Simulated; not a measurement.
# Rh_Be in Be3N2 (P6_3/mmc), charge −1, part 2 of 3

Aim: the structure, spin and electronic states of Rh_Be in Be3N2 (P6_3/mmc) with charge −1. The model is a cell of 120 host atoms with 1 Be taken out and 1 Rh put in.

Plane-wave PAW DFT, PBEsol and r2SCAN; relaxation and single points of a defect supercell at fixed charge in a uniform background.

So far: The structure; Geometry, PBEsol.

## (2) Geometry, PBEsol (continued)

Level of this step: plane-wave PAW DFT, PBEsol; relaxation of all atoms of a defect supercell at fixed charge in a uniform background.

Step by step:

| step | energy less that of the first step (eV) | largest force component (eV/Å) |
| --- | --- | --- |
| 1 | 0.0000 | 21.0572 |
| 2 | -8.9621 | 7.8987 |
| 3 | -11.5836 | 0.6922 |
| 4 | -11.6773 | 0.1279 |
| 5 | -11.6800 | 0.0187 |
| 6 | -11.6800 | 0.0187 |

The atoms that moved most (Å, from the sites as typed, ahead of the random displacement, the mean shift of all atoms taken out):

| atom | dx | dy | dz | length |
| --- | --- | --- | --- | --- |
| N119 | 0.284 | 0.163 | 0.000 | 0.327 |
| N30 | 0.000 | -0.327 | 0.002 | 0.327 |
| N118 | -0.284 | 0.163 | -0.002 | 0.327 |
| N112 | 0.001 | 0.000 | -0.234 | 0.234 |
| N109 | -0.001 | 0.001 | 0.231 | 0.231 |
| Be17 | -0.050 | -0.086 | -0.024 | 0.103 |
| Be48 | -0.100 | -0.001 | 0.018 | 0.102 |
| Be77 | 0.100 | -0.001 | -0.011 | 0.101 |

The largest force component ends at 0.0187 eV/Å, within the tolerance of 0.02 eV/Å. The energy fell by 11.68 eV, counted from the randomly displaced start.

Neighbours of Rh106 at the end:

| atom | distance (Å) |
| --- | --- |
| N118 | 1.965 |
| N30 | 1.965 |
| N119 | 1.965 |
| Be97 | 2.343 |
| Be98 | 2.345 |
| Be6 | 2.346 |
| Be95 | 2.346 |
| Be9 | 2.347 |
| Be94 | 2.349 |

## (3) Single point

The relaxed structure is kept and the sampling changed to a 2×2×2 shifted mesh. This run also reports how far each state near the gap is spread, and the spin density at the nuclei.

The sampling is now a 2×2×2 shifted mesh.

qm1_M2.point/input.yaml

```yaml
crystal:
  checkpoint: "../qm1_M2.relax.run"
  host: checkpoint
total_charge: -1
basis:
  ecutwfc: 420
  xc_grid: 2
hamiltonian:
  xc: pbesol
kpoints:
  mp_grid: { grid: [2, 2, 2], shift: [0.5, 0.5, 0.5] }
magnetization:
  spin_polarized: true
  initial_magnetization: 2
  spin_locking: { lock_magnetization: hard }
scf:
  occupations: { method: fermi_dirac, width: 0.01 }
  max_iter: 80
output:
  forces: true
  eigenvalues: true
  charged_corrections:
    epsilon: [4.54, 4.54, 5.47]
    static_epsilon: [11.71, 11.71, 32.82]
    defect_position: [0.5, 0.5, 0.75]
  eigenstates: { localisation: true }
  populations: true
  efg: {}
  band_densities: [{ bands: [v1, v1] }, { bands: [c1, c1] }]
  write_density: true
  write_potential: true
  volumetric_format: npy
checkpoint:
  read: "../qm1_M2.relax.run"
  write: "../qm1_M2.point.run"
  compress: false
  write_wavefunctions: false
  write_every: 100000
```

The run is started by

```sh
$ dft run input.yaml --threads 8 --pin off --max-ram 22609MiB --backend cpu --events-out ev --progress --plain --runs-dir out
```

Numbers of over 12 decimals in the logs are rounded to 6 here.

What it wrote:

```text
[...]
crystal.checkpoint: the structure is that of <dir>, a `relax` run, at its step 6: its result, under pbesol at a charge of -1 e; 120 atoms read, 1 with a starting moment; crystal.structure_sha256 for this input is
Rh: output.efg is read without spin–orbit coupling, which moves field gradients at and beside such atoms by some per cent and up to a factor of two; PAW files take it under magnetization.noncollinear and magnetization.spin_orbit
[...]
Crystal: 120 atoms, lattice volume = 812.349 Å³
Basis set: ecut = 420 eV, 15933 PW (Γ), exchange–correlation on 144×144×144 points (8 copies of the dense FFT grid, shifted against one another)
Bands: 321, of which v1, the nominal top of the filled ones, is band 200 counted from 1 (199 counted from 0)
Symmetry: 1 space group operations
[...]
k-points: 4 of 8 (time reversal used)
[...]
Starting moments: Σ|m| = 2 μB on 1 of 120 sites; this step starts from the density that it was given
[...]
SCF iter   6: F=-31036.774487 eV  HF=-31036.774487 eV  |F-HF|=1.22e-8  |Δ(HF+E_count)|=   3.93e-9  Δρ=8.68e-7 (↑8.68e-7 ↓8.25e-7)  dr2=1.83e-8  dr2_m=6.02e-10  M=2.000 μB ∫|m|=2.106 μB  ethr=2.50e-11  ⟨swp⟩=17.2  Hψ=17123  notcnv=0
SCF 1 converged in 6 iterations: F = -31036.774487 eV  dr2 = 1.83e-8
[...]
SCF converged after 6 iterations
Stability checked in part: among states of this total moment the steps that led to this state did not find it unstable. No probe was made; neither looks for a lower state of another moment (fixed_total_moment; see scf.lower_state_search)
Magnetization: 2.0000 μB (201.0000 up, 199.0000 down)
Absolute magnetization: 2.0644 μB (∫|ρ↑−ρ↓|, with the PAW one-centre terms)
[...]
Per-site moments (μB) at R_I (Å): [(-5.388540726518608e-5, 0.686934), (8.696347936239154e-6, 0.688070), (-5.5317602648264326e-5, 0.686999), [... 117 left out ...]
Free energy (F): -31036.774487 eV
[...]
Internal energy: -31036.774487 eV  (E = F + TS)
E sigma→0 (E₀):  -31036.774487 eV
Fermi energy:    10.563812 (↑ 11.184915, ↓ 10.512084) eV
[...]
--- Forces (eV/Å), atoms counted from 1 ---
  atom   1  Be    -0.00223182    -0.00386794     0.00219309
  atom   2  Be     0.00117524     0.00287886     0.00724244
  [... 3 atoms left out ...]
  atom   6  Be     0.00098029     0.00942315    -0.00033943
  [... 2 atoms left out ...]
  atom   9  Be     0.00050012    -0.00452460     0.00115166
  [... 20 atoms left out ...]
  atom  30  N     -0.00290417     0.02321894     0.00343542
  [... 63 atoms left out ...]
  atom  94  Be    -0.00372896     0.00220292     0.00434068
  atom  95  Be     0.00487695     0.00359824     0.00116760
  [... 1 atom left out ...]
  atom  97  Be    -0.00657556     0.00714203     0.00350605
  atom  98  Be     0.00056189     0.00443412     0.00686083
  [... 7 atoms left out ...]
  atom 106  Rh     0.00532959    -0.00188791    -0.01642934
  [... 11 atoms left out ...]
  atom 118  N      0.02845890    -0.01742061    -0.00070882
  atom 119  N     -0.03443724    -0.01761944    -0.00451083
  [... 1 atom left out ...]
  max |Σ_I F_I| component: 4.30e-5 eV/Å
--- PAW observables at the nuclei: V_zz in 10²¹ V/m², potentials from the cell's mean, atoms counted from 1 ---
  [... 10 lines on atoms farther from the defect left out ...]
  atom   6  Be V_zz =    -0.321047   η = 0.0670   by run symmetry: allowed
            electrostatic potential = -243.954688 V   contact ρ = 235.564348 e/Å³   contact ρ_s (e/Å³): all electrons +0.017480, valence +0.017908
  [... 4 lines on atoms farther from the defect left out ...]
  atom   9  Be V_zz =    -0.331211   η = 0.0648   by run symmetry: allowed
[...]
atom  30  N  V_zz =    -1.872700   η = 0.8342   by run symmetry: allowed
[...]
atom  94  Be V_zz =    -0.329215   η = 0.0791   by run symmetry: allowed
[...]
atom  95  Be V_zz =    -0.325601   η = 0.0923   by run symmetry: allowed
[...]
atom  97  Be V_zz =    -0.321306   η = 0.0904   by run symmetry: allowed
[...]
atom  98  Be V_zz =    -0.326301   η = 0.0646   by run symmetry: allowed
[...]
atom 106  Rh V_zz =    -5.043852   η = 0.0034   by run symmetry: allowed
[...]
atom 118  N  V_zz =    -1.883566   η = 0.8255   by run symmetry: allowed
[...]
atom 119  N  V_zz =    -1.882378   η = 0.8286   by run symmetry: allowed
[...]
F Makov-Payne    = n/a  (the rows are of the electrons' constant alone; dft place-levels tells what screens the charge)
[...]
--- Band table (eV; the first three rows and the last of 8) ---
[...]
[... further k-points left out ...]
--- Löwdin populations: 120 sites ---
  site symbol       q [e]    m [muB]
     0     Be      0.5209    -0.0000
     1     Be      0.5222     0.0001
  [... 3 atoms left out ...]
     5     Be      0.5222     0.0067
  [... 2 atoms left out ...]
     8     Be      0.5217     0.0066
  [... 20 atoms left out ...]
    29      N      6.6637     0.2237
  [... 63 atoms left out ...]
    93     Be      0.5220     0.0066
    94     Be      0.5220     0.0066
  [... 1 atom left out ...]
    96     Be      0.5220     0.0067
    97     Be      0.5219     0.0067
  [... 7 atoms left out ...]
   105     Rh     16.9401     1.0665
  [... 11 atoms left out ...]
   117      N      6.6637     0.2236
   118      N      6.6641     0.2234
  [... 1 atom left out ...]
  spilling = 0.047343 (of n_electrons = 400.000000)
--- Band densities, each state counted as filled ---
  window                                       electrons  max residual (eV)  cut levels
  bands: [v1, v1]                    1.000000 + 1.000000             1.5e-4           2
  bands: [c1, c1]                    1.000000 + 1.000000             1.8e-4           2
```

Wall time 2.8 min (8 threads of Arm Neoverse V2, shared host); peak memory 8.9 GiB; 18 min of CPU time.

Under PBEsol at a 2×2×2 shifted mesh the largest force component on this structure is 0.03 eV/Å.

From eigenstates.tsv, first k-point; energies on the run's zero. The participation number counts the atoms that a state is spread over, of 120; bands count from 0.

| spin | band | energy (eV) | occupation | participation | largest share on | share |
| --- | --- | --- | --- | --- | --- | --- |
| down | 193 | 7.675 | 1.00 | 52.8 | N116 | 0.07 |
| down | 194 | 7.789 | 1.00 | 51.1 | N120 | 0.05 |
| down | 195 | 7.965 | 1.00 | 54.8 | N57 | 0.05 |
| down | 196 | 8.997 | 1.00 | 3.5 | Rh106 | 0.52 |
| down | 197 | 8.999 | 1.00 | 3.5 | Rh106 | 0.52 |
| down | 198 | 10.082 | 1.00 | 4.0 | Rh106 | 0.46 |
| down | 199 | 10.958 | 0.00 | 3.8 | Rh106 | 0.49 |
| down | 200 | 10.958 | 0.00 | 3.8 | Rh106 | 0.49 |
| down | 201 | 12.582 | 0.00 | 106.7 | Be16 | 0.02 |
| down | 202 | 12.635 | 0.00 | 84.6 | Be107 | 0.02 |
| down | 203 | 12.793 | 0.00 | 86.5 | Be13 | 0.02 |
| up | 195 | 7.947 | 1.00 | 51.0 | N57 | 0.05 |
| up | 196 | 8.669 | 1.00 | 3.9 | Rh106 | 0.49 |
| up | 197 | 8.673 | 1.00 | 3.9 | Rh106 | 0.48 |
| up | 198 | 9.840 | 1.00 | 4.3 | Rh106 | 0.44 |
| up | 199 | 10.181 | 1.00 | 4.2 | Rh106 | 0.45 |
| up | 200 | 10.184 | 1.00 | 4.2 | Rh106 | 0.45 |
| up | 201 | 12.564 | 0.00 | 106.9 | Be16 | 0.02 |
| up | 202 | 12.623 | 0.00 | 84.8 | Be107 | 0.02 |
| up | 203 | 12.775 | 0.00 | 88.6 | Be13 | 0.02 |
| up | 204 | 13.197 | 0.00 | 72.6 | Be77 | 0.04 |
| up | 205 | 13.207 | 0.00 | 98.3 | Be76 | 0.02 |

Under PBEsol at the first k-point of a 2×2×2 shifted mesh, the highest filled state is spin up, spread over 4 of 120 atoms, and the lowest empty one, 0.77 eV above it, is spin down, spread over 4 of 120 atoms.

Löwdin populations of the atoms near the centre, and their excess over far atoms of the same element, which can also hold differences between inequivalent host sites (the log counts sites from 0):

| atom | distance from the centre (Å) | electrons | excess |
| --- | --- | --- | --- |
| Rh106 | 0.01 | 16.940 | - |
| N119 | 1.96 | 6.664 | -0.174 |
| N118 | 1.97 | 6.664 | -0.175 |
| N30 | 1.97 | 6.664 | -0.175 |
| Be95 | 2.34 | 0.522 | 0.003 |
| Be98 | 2.34 | 0.522 | 0.003 |
| Be6 | 2.35 | 0.522 | 0.003 |
| Be97 | 2.35 | 0.522 | 0.003 |

The largest moments in the atoms' spheres: Rh106 0.81, N30 0.11, N118 0.11, N119 0.11, N89 0.01, N58 0.01 μB.

Contact couplings A = (2/3) μ0 ge μB gN μN ρs / (2S h), for each element's most abundant magnetic isotope:

| atom | isotope | distance from the centre (Å) | contact spin density (e/Å³) | A (MHz) |
| --- | --- | --- | --- | --- |
| Rh106 | 103Rh | 0.01 | -3.07 | 32.2 |
| Be107 | 9Be | 2.93 | 0.0750 | -3.5 |
| Be18 | 9Be | 2.94 | 0.0749 | -3.5 |
| Be48 | 9Be | 2.94 | 0.0749 | -3.5 |
| Be77 | 9Be | 2.93 | 0.0749 | -3.5 |
| Be108 | 9Be | 2.93 | 0.0748 | -3.5 |
| Be17 | 9Be | 2.94 | 0.0747 | -3.5 |
| N120 | 14N | 3.26 | 0.0874 | 2.1 |
| N59 | 14N | 3.27 | 0.0860 | 2.1 |
| N88 | 14N | 3.26 | 0.0860 | 2.1 |

Spin density in the ab plane at fractional z = 0.750, through the centre, with atoms of Be and N and Rh within 0.45 Å of it.

Ten even steps from '_' (0.0 e/Å³) to '@' (1.1 e/Å³), each cell a mean:
```
________________________________________________________
________________________________________________________
________________________________________________________
________________________________________________________
________________________________________________________
____________________________....________________________
__________________________......________________________
__________________________....__________________________
________________________________________________________
____________________________..::::..____________________
________________________..==%%**--..____..______________
______________________..--##%%@@--____......____________
______________________::**@@##==____......______________
______________________..====--..________________________
________________________......__________________________
__________________..____________________________________
______________......____________________________________
______________....______________________________________
________________________________________________________
________________________________________________________
________________________________________________________
________________________________________________________
________________________________________________________
________________________________________________________
```
Columns run along a (9.8 Å), rows up along b (9.8 Å). Atoms in or near the plane, at fractional coordinates: Be at (0.00, 0.00), Be at (0.15, 0.33), Be at (0.33, 0.15), N at (0.99, 0.16), N at (0.16, 0.99), N at (0.30, 0.30), Be at (0.00, 0.50), Be at (0.17, 0.83), Be at (0.33, 0.67), N at (0.01, 0.67), N at (0.17, 0.50), N at (0.33, 0.84), Be at (0.50, 0.00), Be at (0.67, 0.33) and more.

Electrostatic potential energy in the ab plane at fractional z = 0.750, through the centre, with atoms of Be and N and Rh within 0.45 Å of it. With pseudopotentials it is smooth inside the atoms' cores, unlike the true potential.

Values in eV, 13 rows by 16 columns, each cell a mean:
```
-10  -7 -34  -6  10  10   4 -16  -8  -1 -25  -5   9  11   4 -18
 11   7 -15 -18  -4 -35 -14   9  11   8 -18 -23  -4 -30 -14   8
 11  -2 -25  -7 -17 -31   2  11   4  -1 -19  -5 -18 -36   0  11
-25  -5   8  10   1 -19  -6 -21 -44  -2   9  11   4 -15 -13  -1
-37   4  12   9 -15 -25  -1 -22 -13   6  11  10  -6 -28  -6 -29
-11   1  -3 -14   3   8   9 -14 -42 -24   4 -13  -6   7  10  -1
-29  -7 -46 -25  10  11  -7 -56 -57 -17 -25 -47  -1  12   8 -21
  6   5  -9  -2   9   7  -7 -28  -9   8  -5  -7   7   0  -4  -1
 11  -2 -32 -15 -21 -34   3  10  11   5 -26 -24 -12 -49 -16  11
  3  -4  -7  -1 -33 -16   5   9   1  -1  -9   3  -3 -14   1   9
-41   3  12  10  -5 -28  -8 -24 -45   0  11  11  -4 -31 -11 -26
-10   8  11   6 -11 -14   3 -18 -10   7   9   3  -7  -9   2 -23
-27  -4 -28 -26   7  11  10 -11 -29  -5 -34 -33   7  11  10 -11
```
Columns run along a (9.8 Å; values clipped at the 3rd and 97th percentile), rows up along b (9.8 Å). Atoms in or near the plane, at fractional coordinates: Be at (0.00, 0.00), Be at (0.15, 0.33), Be at (0.33, 0.15), N at (0.99, 0.16), N at (0.16, 0.99), N at (0.30, 0.30), Be at (0.00, 0.50), Be at (0.17, 0.83), Be at (0.33, 0.67), N at (0.01, 0.67), N at (0.17, 0.50), N at (0.33, 0.84), Be at (0.50, 0.00), Be at (0.67, 0.33) and more.

Valence density in the ab plane at fractional z = 0.750, through the centre, with atoms of Be and N and Rh within 0.45 Å of it. It is the smooth field of the valence electrons, not physical close to the nuclei.

Values in units of 1e0 e/Å³, 13 rows by 16 columns, each cell a mean:
```
0.3 1.4 2.8 1.2 0.3 0.4 0.6 0.4 0.3 1.1 2.3 1.1 0.2 0.3 0.5 0.3
0.2 0.4 0.5 0.3 1.1 2.7 1.8 0.3 0.2 0.4 0.4 0.3 1.0 2.5 1.8 0.4
0.3 0.5 0.3 0.5 1.9 2.6 0.8 0.3 0.8 0.7 0.3 0.5 2.0 2.8 0.9 0.2
2.3 1.3 0.3 0.2 0.5 0.5 0.5 2.1 3.1 1.1 0.2 0.2 0.6 0.5 0.3 1.0
2.8 0.7 0.2 0.3 0.3 0.2 0.7 2.1 1.6 0.5 0.2 0.2 0.4 0.2 0.6 2.5
0.6 0.4 1.1 1.8 0.7 0.2 0.3 1.9 5.1 2.3 0.7 1.7 1.3 0.3 0.4 0.9
0.2 1.2 3.3 2.3 0.4 0.1 1.1 8.4 9.9 2.0 2.2 3.3 1.1 0.2 0.2 0.3
0.3 0.7 1.2 0.5 0.3 0.6 1.2 2.9 1.3 0.5 1.1 0.9 0.4 1.0 1.3 0.5
0.1 0.3 0.2 0.5 2.1 2.5 0.8 0.2 0.1 0.2 0.2 0.3 1.5 3.4 1.9 0.3
0.8 0.7 0.3 1.0 2.7 1.8 0.4 0.4 1.0 0.8 0.3 0.4 1.2 1.6 0.5 0.4
3.0 0.9 0.2 0.3 0.6 0.3 0.5 2.3 3.2 1.0 0.2 0.2 0.3 0.2 0.6 2.3
1.4 0.3 0.3 0.6 0.5 0.2 0.7 1.9 1.4 0.3 0.4 0.9 0.6 0.3 0.8 2.2
0.3 0.8 2.4 2.4 0.6 0.1 0.2 0.4 0.2 0.8 2.7 2.7 0.6 0.2 0.3 0.4
```
Columns run along a (9.8 Å), rows up along b (9.8 Å). Atoms in or near the plane, at fractional coordinates: Be at (0.00, 0.00), Be at (0.15, 0.33), Be at (0.33, 0.15), N at (0.99, 0.16), N at (0.16, 0.99), N at (0.30, 0.30), Be at (0.00, 0.50), Be at (0.17, 0.83), Be at (0.33, 0.67), N at (0.01, 0.67), N at (0.17, 0.50), N at (0.33, 0.84), Be at (0.50, 0.00), Be at (0.67, 0.33) and more.

[end of part 2 of 3]

[Logs are printed without paths, hosts, clocks, repeated set-up lines and the standing remarks that a program may print on its own settings, such as how far it seeks lower states.]

[Hosts, paths, dates, database ids (printed as entryN), source tags and the programs' standing remarks are cut or masked in the printed files.]

[A defect's name tells the site on which it was built; relaxed atoms can leave that site.]

[For some hosts the program warned that the k-mesh of the response run may be too coarse for force constants and the static dielectric constant; such warnings are not shown here.]
